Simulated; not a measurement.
# Charge state +1 of V_Ca-P_O in CaO (Fm-3m)

Wanted: the geometry of V_Ca-P_O at charge +1 in CaO (Fm-3m), and the states that it brings. We take a cell of 32 host atoms with 1 site emptied and P put on another atom's site.

Main program and level: unnamed code; plane-wave PAW DFT, PBEsol; relaxation and single points of a defect supercell at fixed charge in a uniform background.

### 1. The structure

The cell holds 31 atoms: 15 Ca, 15 O and 1 P. Its edges and angles: a = 8.257 Å, b = 8.257 Å, c = 8.257 Å, α = 109.5°, β = 109.5°, γ = 109.5°. It derives from CaO (space group Fm-3m). Nearest the centre at fractional (0.125, 0.375, 0.250): P17 at 1.19 Å, O26 at 2.66 Å, O18 at 2.66 Å, Ca13 at 2.66 Å, Ca1 at 2.66 Å, Ca3 at 2.66 Å, Ca6 at 2.66 Å, O23 at 2.66 Å. The cell carries charge +1.

The host's dielectric constants go in as inputs: 3.86 for the electrons alone, 15.74 with the ions, computed on the host (DFPT, PBEsol).

The cell's shortest repeat is 8.3 Å.

### 2. Relaxing the atoms, PBEsol

Each atom starts 0.05 Å or so off its site in a random direction: a symmetric start keeps its symmetry, and would miss off-centre moves and Jahn–Teller distortions. Forces are taken at one point at (¼, ¼, ¼). The cell holds 1 electron fewer than the neutral one, with a uniform background that keeps it neutral on the whole.

File qp1.relax/input.yaml:

```yaml
crystal:
  lattice:
    - [-4.76713815, 4.76713815, 4.76713815]
    - [4.76713815, -4.76713815, 4.76713815]
    - [4.76713815, 4.76713815, -4.76713815]
  atoms:
    - { symbol: Ca, position: [0.0, 0.0, 0.0] }
    - { symbol: Ca, position: [0.0, 0.25, 0.75] }
    - { symbol: Ca, position: [0.0, 0.5, 0.5] }
    - { symbol: Ca, position: [0.0, 0.75, 0.25] }
    - { symbol: Ca, position: [0.25, 0.0, 0.75] }
    - { symbol: Ca, position: [0.25, 0.25, 0.5] }
    - { symbol: Ca, position: [0.25, 0.5, 0.25] }
    - { symbol: Ca, position: [0.25, 0.75, 0.0] }
    - { symbol: Ca, position: [0.5, 0.0, 0.5] }
    - { symbol: Ca, position: [0.5, 0.25, 0.25] }
    - { symbol: Ca, position: [0.5, 0.5, 0.0] }
    - { symbol: Ca, position: [0.5, 0.75, 0.75] }
    - { symbol: Ca, position: [0.75, 0.0, 0.25] }
    - { symbol: Ca, position: [0.75, 0.25, 0.0] }
    - { symbol: Ca, position: [0.75, 0.5, 0.75] }
    - { symbol: Ca, position: [0.75, 0.75, 0.5] }
    - { symbol: O, position: [0.0, 0.0, 0.5] }
    - { symbol: O, position: [0.0, 0.25, 0.25] }
    - { symbol: O, position: [0.0, 0.5, 0.0] }
    - { symbol: O, position: [0.0, 0.75, 0.75] }
    - { symbol: O, position: [0.25, 0.0, 0.25] }
    - { symbol: O, position: [0.25, 0.25, 0.0] }
    - { symbol: O, position: [0.25, 0.5, 0.75] }
    - { symbol: O, position: [0.25, 0.75, 0.5] }
    - { symbol: O, position: [0.5, 0.0, 0.0] }
    - { symbol: O, position: [0.5, 0.25, 0.75] }
    - { symbol: O, position: [0.5, 0.5, 0.5] }
    - { symbol: O, position: [0.5, 0.75, 0.25] }
    - { symbol: O, position: [0.75, 0.0, 0.75] }
    - { symbol: O, position: [0.75, 0.25, 0.5] }
    - { symbol: O, position: [0.75, 0.5, 0.25] }
    - { symbol: O, position: [0.75, 0.75, 0.0] }
  supercell: [1, 1, 1]
  defects: [{ vacancy: 6 }, { substitution: { at: 17, symbol: P } }]
total_charge: 1
basis:
  ecutwfc: 420
  xc_grid: 2
hamiltonian:
  xc: pbesol
kpoints:
  mp_grid: { grid: [1, 1, 1], shift: [0.25, 0.25, 0.25] }
scf:
  occupations: { method: fixed }
  max_iter: 60
output:
  forces: true
  charged_corrections:
    epsilon: 3.86
    static_epsilon: 15.74
    defect_position: [0.125, 0.375, 0.25]
relax:
  f_tol: 0.02
  max_steps: 80
  random_displacement: { amplitude: 0.05, seed: 8870 }
checkpoint:
  write: "../qp1.relax.run"
  compress: false
  write_wavefunctions: true
  write_every: 100000
```

Launch:

```bash
$ dft run input.yaml --threads 2 --pin off --max-ram 3768MiB --backend cpu --events-out ev --progress --plain --runs-dir out
```

Numbers of over 12 decimals in the logs are rounded to 6 here.

Log:

```text
[... repeated set-up lines and file paths are left out, and long positions are rounded to six places ...]
Engine: dft, aarch64-unknown-linux-gnu
Pseudopotentials: kind: paw
Pseudopotential: Ca, paw, valence charge 10, recommended cutoff 420 eV (normal), Ca.paw
Pseudopotential: O, paw, valence charge 6, recommended cutoff 420 eV (normal), O.paw
Pseudopotential: P, paw, valence charge 5, recommended cutoff 420 eV (normal), P.paw
Functional definition: PBEsol
  exchange = pbesol_x
  correlation = pbesol_c
Crystal: 31 atoms, lattice volume = 433.344 Å³
Basis set: ecut = 420 eV, 8391 PW (Γ), exchange–correlation on 120×120×120 points (8 copies of the dense FFT grid, shifted against one another)
Bands: 153, of which v1, the nominal top of the filled ones, is band 122 counted from 1 (121 counted from 0)
Symmetry: 1 space group operations
k-points: 1
Non-local potential: Ca, projectors of the file, l = 0: 3, l = 1: 2, l = 2: 2
Non-local potential: O, projectors of the file, l = 0: 2, l = 1: 2, l = 2: 1
Non-local potential: P, projectors of the file, l = 0: 2, l = 1: 2, l = 2: 2
PAW form: soft (Blöchl's): semilocal exchange-correlation on the pseudo side does not see the compensation charge
PAW frozen core: Ca, regenerated for the run's functional, and the local potential with it (the file was generated under x = pbe(κ = 0.804, μ = 0.219515), c = pbe(β = 0.066725))
PAW frozen core: O, regenerated for the run's functional, and the local potential with it (the file was generated under x = pbe(κ = 0.804, μ = 0.219515), c = pbe(β = 0.066725))
PAW frozen core: P, regenerated for the run's functional, and the local potential with it (the file was generated under x = pbe(κ = 0.804, μ = 0.219515), c = pbe(β = 0.066725))
PAW one-centre angular grid: Ca, 110 points (default); XC on 64 Gauss nodes
PAW one-centre angular grid: O, 110 points (default); XC on 64 Gauss nodes
PAW one-centre angular grid: P, 110 points (default); XC on 64 Gauss nodes
Initial density: superposition of atomic densities (neutral atoms scaled as one to the charged cell's electrons: chi_scale 0, normalization atom), corrected by the library's trained network
Initial wavefunctions: pseudopotential atomic-orbital guess
Functional: x = pbesol(κ = 0.804, μ = 0.123457), c = pbesol(β = 0.046)
SCF iter   1: F=—  HF=-36109.650710 eV  |F-HF|=—  |Δ(HF+E_count)|=         —  Δρ=2.49e-2  dr2=1.08e1  ethr=1.77e-3  ⟨swp⟩=6.0  Hψ=477  notcnv=0  defer=29
preconditioner: auto → Resta (q_TF=auto, 2.479 Å⁻¹)  ε∞=3.4  [insulator: Δε(μ)=0.048 eV  Ē_g=16.706 eV  n_scr=134 (ndim 8)  ℏωp=26.1 eV  f_vac=0.012  ε∞_Penn≈3.4]
SCF iter   2: F=—  HF=-36110.690101 eV  |F-HF|=—  |Δ(HF+E_count)|=    1.04e0  Δρ=4.80e-2  dr2=1.84e1  ethr=1.77e-3  ⟨swp⟩=3.0  Hψ=216  notcnv=0  defer=29
SCF iter   3: F=—  HF=-36108.472521 eV  |F-HF|=—  |Δ(HF+E_count)|=    2.22e0  Δρ=2.47e-2  dr2=3.82e0  ethr=1.77e-3  ⟨swp⟩=3.0  Hψ=213  notcnv=0  defer=29
SCF iter   4: F=—  HF=-36109.412830 eV  |F-HF|=—  |Δ(HF+E_count)|=   9.40e-1  Δρ=3.95e-2  dr2=9.21e0  ethr=1.57e-3  ⟨swp⟩=2.0  Hψ=227  notcnv=0  defer=29  recentre
SCF iter   5: F=—  HF=-36108.321471 eV  |F-HF|=—  |Δ(HF+E_count)|=    1.09e0  Δρ=1.63e-2  dr2=1.70e0  ethr=1.57e-3  ⟨swp⟩=3.0  Hψ=192  notcnv=0  defer=29
SCF iter   6: F=—  HF=-36108.401027 eV  |F-HF|=—  |Δ(HF+E_count)|=   7.96e-2  Δρ=2.10e-2  dr2=2.76e0  ethr=6.96e-4  ⟨swp⟩=2.0  Hψ=172  notcnv=0  defer=29
SCF iter   7: F=—  HF=-36108.354544 eV  |F-HF|=—  |Δ(HF+E_count)|=   4.65e-2  Δρ=2.30e-2  dr2=4.15e0  ethr=6.96e-4  ⟨swp⟩=2.0  Hψ=129  notcnv=0  defer=29
SCF iter   8: F=—  HF=-36108.430078 eV  |F-HF|=—  |Δ(HF+E_count)|=   7.55e-2  Δρ=2.27e-2  dr2=3.54e0  ethr=6.96e-4  ⟨swp⟩=2.0  Hψ=132  notcnv=0  defer=26
SCF iter   9: F=—  HF=-36108.354897 eV  |F-HF|=—  |Δ(HF+E_count)|=   7.52e-2  Δρ=2.13e-2  dr2=3.08e0  ethr=6.96e-4  ⟨swp⟩=1.0  Hψ=127  notcnv=0  defer=26
SCF iter  10: F=—  HF=-36108.312387 eV  |F-HF|=—  |Δ(HF+E_count)|=   4.25e-2  Δρ=2.09e-2  dr2=3.06e0  ethr=6.96e-4  ⟨swp⟩=2.0  Hψ=131  notcnv=0  defer=27
[...]
SCF iter  51: F=—  HF=-36108.202254 eV  |F-HF|=—  |Δ(HF+E_count)|=   5.39e-6  Δρ=1.01e-3  dr2=6.42e-3  ethr=5.25e-7  ⟨swp⟩=1.0  Hψ=127  notcnv=0  defer=29  recentre
SCF iter  52: F=—  HF=-36108.202298 eV  |F-HF|=—  |Δ(HF+E_count)|=   4.42e-5  Δρ=3.97e-3  dr2=9.85e-2  ethr=5.25e-7  ⟨swp⟩=2.0  Hψ=128  notcnv=0  defer=29
SCF iter  53: F=—  HF=-36108.202252 eV  |F-HF|=—  |Δ(HF+E_count)|=   4.64e-5  Δρ=1.24e-3  dr2=1.01e-2  ethr=5.25e-7  ⟨swp⟩=1.0  Hψ=127  notcnv=0  defer=29
SCF iter  54: F=—  HF=-36108.202277 eV  |F-HF|=—  |Δ(HF+E_count)|=   2.49e-5  Δρ=3.30e-3  dr2=7.80e-2  ethr=5.25e-7  ⟨swp⟩=1.0  Hψ=127  notcnv=0  defer=29  recentre
SCF iter  55: F=—  HF=-36108.202263 eV  |F-HF|=—  |Δ(HF+E_count)|=   1.41e-5  Δρ=6.47e-4  dr2=2.70e-3  ethr=5.25e-7  ⟨swp⟩=2.0  Hψ=128  notcnv=0  defer=29
SCF iter  56: F=—  HF=-36108.202255 eV  |F-HF|=—  |Δ(HF+E_count)|=   7.15e-6  Δρ=6.36e-4  dr2=2.71e-3  ethr=5.25e-7  ⟨swp⟩=1.0  Hψ=127  notcnv=0  defer=29
SCF iter  57: F=—  HF=-36108.202241 eV  |F-HF|=—  |Δ(HF+E_count)|=   1.49e-5  Δρ=9.60e-4  dr2=5.20e-3  ethr=5.25e-7  ⟨swp⟩=2.0  Hψ=128  notcnv=0  defer=29
SCF iter  58: F=—  HF=-36108.202240 eV  |F-HF|=—  |Δ(HF+E_count)|=   7.04e-7  Δρ=1.82e-4  dr2=1.57e-4  ethr=5.25e-7  ⟨swp⟩=2.0  Hψ=295  notcnv=0
SCF iter  59: F=—  HF=-36108.202270 eV  |F-HF|=—  |Δ(HF+E_count)|=   3.04e-5  Δρ=1.11e-2  dr2=6.18e-1  ethr=6.42e-8  ⟨swp⟩=1.0  Hψ=284  notcnv=0  recentre
SCF iter  60: F=—  HF=-36108.202241 eV  |F-HF|=—  |Δ(HF+E_count)|=   2.90e-5  Δρ=2.31e-4  dr2=2.74e-4  ethr=6.42e-8  ⟨swp⟩=2.0  Hψ=285  notcnv=0
Error: did not converge after 60 iterations: dr2 = 2.74e-4 (threshold 1.00e-5), under the density mixer `msr1`, which `scf.mixing.algorithm: auto` chose by the deck's other keys (type `scf.mixing.algorithm: msr1` to keep it); [...]
```

Elapsed: 42 s, on 2 threads of Arm Neoverse N1, shared host; peak memory 0.63 GiB.

Residual by cycle:

cycle, log10 residual and a bar from the least value:
```
        1        1.0 ##############################
        6        0.4 ##########################
       12        0.3 #########################
       17        0.3 #########################
       22        0.2 #########################
       28       -2.0 ##########
       33        0.0 #######################
       39        0.2 ########################
       44       -0.9 #################
       49       -2.6 ######
       55       -2.6 ######
       60       -3.6
```

The run stopped without converging, so none of its numbers is a property of the system.

After 60 cycles the residual stands at 2.7e-4, against 0.18 at cycle 31 and a least value of 1.6e-4. The cap of 60 cycles in the input ended the loop.

The program's message: “Error: did not converge after 60 iterations: dr2 = 2.74e-4 (threshold 1.00e-5), under the density mixer `msr1`, which `scf.mixing.algorithm: auto` chose by the deck's other keys (type `scf.mixing.algo …”

(Part 1 of 3 ends here.)

[Logs are printed without paths, hosts, clocks, repeated set-up lines and the standing remarks that a program may print on its own settings, such as how far it seeks lower states.]

[Hosts, paths, dates, database ids (printed as entryN), source tags and the programs' standing remarks are cut or masked in the printed files.]

[A defect's name tells the site on which it was built; relaxed atoms can leave that site.]

[For some hosts the program warned that the k-mesh of the response run may be too coarse for force constants and the static dielectric constant; such warnings are not shown here.]
